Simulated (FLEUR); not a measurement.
# Magnetic state of PrCd from several starts

A self-consistent run ends on one state, which hangs on the start. Several orders of PrCd are started in FLEUR and their energies compared.

Method: LDA (VWN) with U = 7.5 eV on Pr f; all-electron FLAPW, Dirac cores, scalar-relativistic bands, in FLEUR MaX-R8.1.

Most raw output is cut from this account.

### 1. The starting structure

The structure is cubic, space group Pm-3m (No. 221). Conventional cell: a = 3.820 Å, b = 3.820 Å, c = 3.820 Å, α = 90.00°, β = 90.00°, γ = 90.00°. Nearest to Pr lie 8 Cd at 3.31 Å. Nearest to Cd lie 8 Pr at 3.31 Å. Farther neighbours are not listed.

Coordinates:

```cif
data_structure
_symmetry_space_group_name_H-M 'Pm-3m'
_symmetry_Int_Tables_number 221
_cell_length_a 3.8200
_cell_length_b 3.8200
_cell_length_c 3.8200
_cell_angle_alpha 90.000
_cell_angle_beta 90.000
_cell_angle_gamma 90.000
_cell_volume 55.74
loop_
_atom_site_label
_atom_site_type_symbol
_atom_site_symmetry_multiplicity
_atom_site_Wyckoff_symbol
_atom_site_fract_x
_atom_site_fract_y
_atom_site_fract_z
_atom_site_occupancy
Pr1 Pr 1 b 0.50000 0.50000 0.50000 1
Cd1 Cd 1 a 0.00000 0.00000 0.00000 1
```

### 2. Run 1 (ferro +)

The parallel start comes first: it shows whether parallel moments hold. A Hubbard U acts on the open shell, since semilocal functionals spread its electrons too much.

The file n_mmp_mat seeds the f occupations with whole cubic orbitals by Hund's first rule, so that the U acts from the first pass. inpgen writes inp.xml from crystal.txt; cutoffs, mixing, functional, smearing and local orbitals are then set in the file. The k list default-1 (kpts.xml, not shown) is a Γ-centred 6×6×6 mesh; where the ranks do not divide the number of points, some are split in two of half the weight.

The input, inp.xml:

```
<?xml version="1.0" encoding="UTF-8" standalone="no"?>
<fleurInput fleurInputVersion="0.39">
   <comment>
      PrCd
   </comment>
   <calculationSetup>
      <cutoffs Kmax="3.6" Gmax="10.8" GmaxXC="10.8" numbands="0"/>
      <scfLoop itmax="130" minDistance="0.0001" maxIterBroyd="15" imix="Anderson" alpha="0.05" precondParam="0.0" spinf="2.0" sdNocoIR="T"/>
      <coreElectrons ctail="T" frcor="F" kcrel="0" coretail_lmax="0"/>
      <xcFunctional name="vwn" relativisticCorrections="F"/>
      <magnetism jspins="2"/>
      <soc l_soc="F" theta="0.0" phi="0.0" spav="F"/>
      <expertModes spex="0" secvar="F"/>
      <geometryOptimization l_f="F" forcealpha="1.0" forcemix="BFGS" epsdisp="0.00001" epsforce="0.00001"/>
      <ldaU l_linMix="F" mixParam="0.05" spinf="1.0"/>
   </calculationSetup>
   <cell>
      <bzIntegration valenceElectrons="31.0" mode="hist" fermiSmearingEnergy="0.00183747">
         <kPointListSelection listName="default-1"/>
         <xi:include xmlns:xi="http://www.w3.org/2001/XInclude" href="kpts.xml"> </xi:include>
      </bzIntegration>
      <xi:include xmlns:xi="http://www.w3.org/2001/XInclude" href="sym.xml"> </xi:include>
      <bulkLattice scale="1.0">
         <bravaisMatrix>
            <row-1>    7.2187537959719990     0.0000000000000000     0.0000000000000000</row-1>
            <row-2>    0.0000000000000000     7.2187537959719990     0.0000000000000000</row-2>
            <row-3>    0.0000000000000000     0.0000000000000000     7.2187537959719990</row-3>
         </bravaisMatrix>
      </bulkLattice>
   </cell>
   <atomSpecies>
      <species name="Praseodymi2.001" element="Pr" atomicNumber="59">
         <mtSphere radius="2.8" gridPoints="925" logIncrement="0.014"/>
         <atomicCutoffs lmax="10" lnonsphr="8"/>
         <electronConfig flipSpins="F">
            <coreConfig>(1s1/2) (2s1/2) (2p1/2) (2p3/2) (3s1/2) (3p1/2) (3p3/2) (4s1/2) (3d3/2) (3d5/2) (4p1/2) (4p3/2) (4d3/2) (4d5/2)</coreConfig>
            <valenceConfig>(5s1/2) (5p1/2) (5p3/2) (6s1/2) (4f5/2) (4f7/2)</valenceConfig>
            <stateOccupation state="(4f5/2)" spinUp="0.7862142857143" spinDown="0.4995"/>
            <stateOccupation state="(4f7/2)" spinUp="1.7142857142857" spinDown="0.0"/>
         </electronConfig>
         <energyParameters s="6" p="6" d="5" f="4"/>
         <ldaU l="3" U="7.5" J="0.0" l_amf="F"/>
         <lo type="SCLO" l="0" n="5" eDeriv="0"/>
         <lo type="SCLO" l="1" n="5" eDeriv="0"/>
      </species>
      <species name="Cadmium (Cd)" element="Cd" atomicNumber="48">
         <mtSphere radius="2.8" gridPoints="925" logIncrement="0.014"/>
         <atomicCutoffs lmax="10" lnonsphr="8"/>
         <electronConfig flipSpins="F">
            <coreConfig>(1s1/2) (2s1/2) (2p1/2) (2p3/2) (3s1/2) (3p1/2) (3p3/2) (4s1/2) (3d3/2) (3d5/2)</coreConfig>
            <valenceConfig>(4p1/2) (4p3/2) (5s1/2) (4d3/2) (4d5/2)</valenceConfig>
         </electronConfig>
         <energyParameters s="5" p="5" d="4" f="4"/>
         <lo type="SCLO" l="1" n="4" eDeriv="0"/>
      </species>
   </atomSpecies>
   <atomGroups>
      <atomGroup species="Praseodymi2.001">
         <relPos label="                   1">1.000/2.000 1.000/2.000 1.000/2.000</relPos>
         <force calculate="T" relaxXYZ="TTT"/>
      </atomGroup>
      <atomGroup species="Cadmium (Cd)">
         <relPos label="                   2">.0000000000 .0000000000 .0000000000</relPos>
         <force calculate="T" relaxXYZ="TTT"/>
      </atomGroup>
   </atomGroups>
   <output dos="F" band="F" slice="F">
      <bandDOS minEnergy="-.5*Htr" maxEnergy="0.5*Htr" sigma="0.015" storeEVData="T"/>
      <plotting iplot="0" polar="F">
         <plot TwoD="T" vec1="  1.0  0.0  0.0" vec2="  0.0  1.0  0.0" vec3="  0.0  0.0  1.0" zero="  0.0  0.0  0.0" file="plot"/>
      </plotting>
      <moessbauerParams electricFieldGradient="F" isomerShift="F" coreHyperfine="F" valenceHyperfine="F"/>
   </output>
</fleurInput>
```

The input, crystal.txt:

```
PrCd
&input film=F cartesian=F /
3.82000000000  0.00000000000  0.00000000000
0.00000000000  3.82000000000  0.00000000000
0.00000000000  0.00000000000  3.82000000000
1.8897261246
1.0 1.0 1.0

2
59 0.50000000000  0.50000000000  0.50000000000 : 2.001
48 0.00000000000  0.00000000000  0.00000000000

&kpt div1=6 div2=6 div3=6 gamma=T /
```

On the command line:

```console
> OMP_NUM_THREADS=1 inpgen -f crystal.txt > inpgen.log  # inp.xml is then edited as shown
> OMP_NUM_THREADS=1 mpirun -n 2 fleur_MPI > fleur.log
```

Elapsed: 25 s, on 2 MPI ranks of Arm Neoverse V2, shared host; peak memory 0.12 GiB.

Read from the output:

```
free energy                                                       : -403463.6313 eV
program's band gap on this mesh (in a metal only a level spacing) : 0.004490 eV
magnetization                                                     : 2.305 μB
final state                                                       : ferromagnetic
largest moment                                                    : 2.128 μB
```

After 29 cycles the largest moment stands at 2.13 μB.

### 3. Run 2 (antiferro q=(0,0,1/2) +-)

Reversing part of the moments tests the sign of the couplings between them.

This order needs a doubled cell of 4 atoms. The mesh is halved along the doubled vector, so that both cells sample the same points. The k list default-1 (kpts.xml, not shown) is a Γ-centred 6×6×3 mesh.

Edit inp.xml of step 2 so:

```diff
@@ -17,3 +17,3 @@
    <cell>
-      <bzIntegration valenceElectrons="31.0" mode="hist" fermiSmearingEnergy="0.00183747">
+      <bzIntegration valenceElectrons="62.0" mode="hist" fermiSmearingEnergy="0.00183747">
          <kPointListSelection listName="default-1"/>
@@ -26,3 +26,3 @@
             <row-2>    0.0000000000000000     7.2187537959719990     0.0000000000000000</row-2>
-            <row-3>    0.0000000000000000     0.0000000000000000     7.2187537959719990</row-3>
+            <row-3>    0.0000000000000000     0.0000000000000000    14.4375075919439979</row-3>
          </bravaisMatrix>
@@ -39,2 +39,16 @@
             <stateOccupation state="(4f7/2)" spinUp="1.7142857142857" spinDown="0.0"/>
+         </electronConfig>
+         <energyParameters s="6" p="6" d="5" f="4"/>
+         <ldaU l="3" U="7.5" J="0.0" l_amf="F"/>
+         <lo type="SCLO" l="0" n="5" eDeriv="0"/>
+         <lo type="SCLO" l="1" n="5" eDeriv="0"/>
+      </species>
+      <species name="Praseodymi-2.001" element="Pr" atomicNumber="59">
+         <mtSphere radius="2.8" gridPoints="925" logIncrement="0.014"/>
+         <atomicCutoffs lmax="10" lnonsphr="8"/>
+         <electronConfig flipSpins="F">
+            <coreConfig>(1s1/2) (2s1/2) (2p1/2) (2p3/2) (3s1/2) (3p1/2) (3p3/2) (4s1/2) (3d3/2) (3d5/2) (4p1/2) (4p3/2) (4d3/2) (4d5/2)</coreConfig>
+            <valenceConfig>(5s1/2) (5p1/2) (5p3/2) (6s1/2) (4f5/2) (4f7/2)</valenceConfig>
+            <stateOccupation state="(4f5/2)" spinUp="0.4995" spinDown="0.7862142857143"/>
+            <stateOccupation state="(4f7/2)" spinUp="0.0" spinDown="1.7142857142857"/>
          </electronConfig>
@@ -58,3 +72,7 @@
       <atomGroup species="Praseodymi2.001">
-         <relPos label="                   1">1.000/2.000 1.000/2.000 1.000/2.000</relPos>
+         <relPos label="                   1">1.000/2.000 1.000/2.000 .0000000000</relPos>
+         <force calculate="T" relaxXYZ="TTT"/>
+      </atomGroup>
+      <atomGroup species="Praseodymi-2.001">
+         <relPos label="                   2">1.000/2.000 1.000/2.000 1.000/2.000</relPos>
          <force calculate="T" relaxXYZ="TTT"/>
@@ -62,3 +80,4 @@
       <atomGroup species="Cadmium (Cd)">
-         <relPos label="                   2">.0000000000 .0000000000 .0000000000</relPos>
+         <relPos label="                   3">.0000000000 .0000000000 -1.000/4.000</relPos>
+         <relPos label="                   4">.0000000000 .0000000000 1.000/4.000</relPos>
          <force calculate="T" relaxXYZ="TTT"/>
```

The input, crystal.txt:

```
PrCd
&input film=F cartesian=F /
3.82000000000  0.00000000000  0.00000000000
0.00000000000  3.82000000000  0.00000000000
0.00000000000  0.00000000000  7.64000000000
1.8897261246
1.0 1.0 1.0

4
59 0.50000000000  0.50000000000  0.25000000000 : 2.001
59 0.50000000000  0.50000000000  0.75000000000 : -2.001
48 0.00000000000  0.00000000000  0.00000000000
48 0.00000000000  0.00000000000  0.50000000000

&kpt div1=6 div2=6 div3=3 gamma=T /
```

Wall time 73 s (2 MPI ranks); peak memory 0.2 GiB.

Spin moment in the muffin-tin sphere by atom:

| atom | spin moment in the muffin-tin sphere (μB) |
| --- | --- |
| Pr1 | 2.13 |
| Pr2 | -2.13 |
| Cd3 | 0.00 |
| Cd4 | 0.00 |

This step gave:

| Property | Result |
| --- | --- |
| free energy | -806931.4844 eV |
| program's band gap on this mesh (in a metal only a level spacing) | 4.74e-8 eV |
| magnetization | 0 μB |
| final state | antiferromagnetic |

It lies 2111 meV a seeded atom under the first start (under a U so large a difference can come mostly from another filling of the orbitals), and its largest moment is 2.13 μB against 2.13 μB.

### 4. Order 3, typed as antiferro q=(1/2,1/2,1/2) +-

Another pattern of signs weighs the neighbour shells otherwise.

The cell is doubled to 4 atoms to hold this order. The mesh is halved along the doubled vector, so that both cells sample the same points. The k list default-1 (kpts.xml, not shown) is a Γ-centred 3×6×6 mesh.

Edit inp.xml of step 3 so:

```diff
@@ -24,5 +24,5 @@
          <bravaisMatrix>
-            <row-1>    7.2187537959719990     0.0000000000000000     0.0000000000000000</row-1>
-            <row-2>    0.0000000000000000     7.2187537959719990     0.0000000000000000</row-2>
-            <row-3>    0.0000000000000000     0.0000000000000000    14.4375075919439979</row-3>
+            <row-1>   14.4375075919439979     0.0000000000000000     0.0000000000000000</row-1>
+            <row-2>    7.2187537959719990     7.2187537959719990     0.0000000000000000</row-2>
+            <row-3>    7.2187537959719990     0.0000000000000000     7.2187537959719990</row-3>
          </bravaisMatrix>
@@ -72,3 +72,3 @@
       <atomGroup species="Praseodymi2.001">
-         <relPos label="                   1">1.000/2.000 1.000/2.000 .0000000000</relPos>
+         <relPos label="                   1">1.000/2.000 1.000/2.000 1.000/2.000</relPos>
          <force calculate="T" relaxXYZ="TTT"/>
@@ -76,3 +76,3 @@
       <atomGroup species="Praseodymi-2.001">
-         <relPos label="                   2">1.000/2.000 1.000/2.000 1.000/2.000</relPos>
+         <relPos label="                   2">.0000000000 1.000/2.000 1.000/2.000</relPos>
          <force calculate="T" relaxXYZ="TTT"/>
@@ -80,4 +80,4 @@
       <atomGroup species="Cadmium (Cd)">
-         <relPos label="                   3">.0000000000 .0000000000 -1.000/4.000</relPos>
-         <relPos label="                   4">.0000000000 .0000000000 1.000/4.000</relPos>
+         <relPos label="                   3">-1.000/4.000 .0000000000 .0000000000</relPos>
+         <relPos label="                   4">1.000/4.000 .0000000000 .0000000000</relPos>
          <force calculate="T" relaxXYZ="TTT"/>
```

The input, crystal.txt:

```
PrCd
&input film=F cartesian=F /
7.64000000000  0.00000000000  0.00000000000
3.82000000000  3.82000000000  0.00000000000
3.82000000000  0.00000000000  3.82000000000
1.8897261246
1.0 1.0 1.0

4
59 0.75000000000  0.50000000000  0.50000000000 : 2.001
59 0.25000000000  0.50000000000  0.50000000000 : -2.001
48 0.00000000000  0.00000000000  0.00000000000
48 0.50000000000  0.00000000000  0.00000000000

&kpt div1=3 div2=6 div3=6 gamma=T /
```

Wall time 2.5 min (2 MPI ranks); peak memory 0.2 GiB; 5 min of CPU time.

Spin moment in the muffin-tin sphere by atom:

| atom | spin moment in the muffin-tin sphere (μB) |
| --- | --- |
| Pr1 | 2.67 |
| Pr2 | -2.67 |
| Cd3 | 0.00 |
| Cd4 | 0.00 |

Numbers from this step:

| Item | Value |
| --- | --- |
| free energy | -806929.0751 eV |
| program's band gap on this mesh (in a metal only a level spacing) | 0.1071 eV |
| magnetization | 0 μB |
| final state | antiferromagnetic |

It lies 906 meV a seeded atom under the first start (under a U so large a difference can come mostly from another filling of the orbitals), and its largest moment is 2.67 μB against 2.13 μB.

### 5. Ranking

Free energies are divided by the number of seeded atoms, so that cells of unlike size compare. Wavevectors q in the names are fractions of the primitive cell's reciprocal vectors.

Orders:

| start | final state | typed order kept | energy over the lowest (meV a seeded atom) | largest sphere moment (μB) | net moment (μB a primitive cell) | mesh matched | CPU time (s) |
| --- | --- | --- | --- | --- | --- | --- | --- |
| ferro + | ferromagnetic | yes | 2111 | 2.128 | 2.305 | yes | 50.7 |
| antiferro q=(0,0,1/2) +- | antiferromagnetic | yes | 0 | 2.131 | 0 | yes | 146.7 |
| antiferro q=(1/2,1/2,1/2) +- | antiferromagnetic | yes | 1205 | 2.671 | 0 | yes | 301.6 |

Eigenvalues of the occupation matrices of the first corrected atom:

| start | majority spin | minority spin |
| --- | --- | --- |
| ferro + | 0.98 0.34 0.34 0.34 0.00 0.00 0.00 | 0.00 0.00 0.00 0.00 0.00 0.00 0.00 |
| antiferro q=(0,0,1/2) +- | 0.99 0.98 0.00 0.00 0.00 0.00 0.00 | 0.00 0.00 0.00 0.00 0.00 0.00 0.00 |
| antiferro q=(1/2,1/2,1/2) +- | 0.94 0.84 0.84 0.00 0.00 0.00 0.00 | 0.00 0.00 0.00 0.00 0.00 0.00 0.00 |

### 6. Summary of results

```
moments, largest by run : 2.13, 2.13, 2.67 μB
spread of the energies  : 2111 meV a seeded atom
```

**Reading.** No order can be named lowest. Under a U these runs seem to end in unlike orbital states: the occupations of the corrected shell differ between them, or their energies lie too far apart for exchange. The differences are then no exchange energies. Open f shells have many stationary orbital fillings, so the state need not be the lowest, and spin-only moments miss the orbital part.

[Logs and program files are shortened in this print: banners, set-up blocks, solver, clock and traceback lines can be left out without a mark of their own.]

[Logs are printed without paths, hosts, clocks, repeated set-up lines and the standing remarks that a program may print on its own settings, such as how far it seeks lower states.]

[Hosts, paths, dates, database ids (printed as entryN), source tags and the programs' standing remarks are cut or masked in the printed files.]

[Where a cell is said to come from a database of computed structures, the database is the Materials Project.]
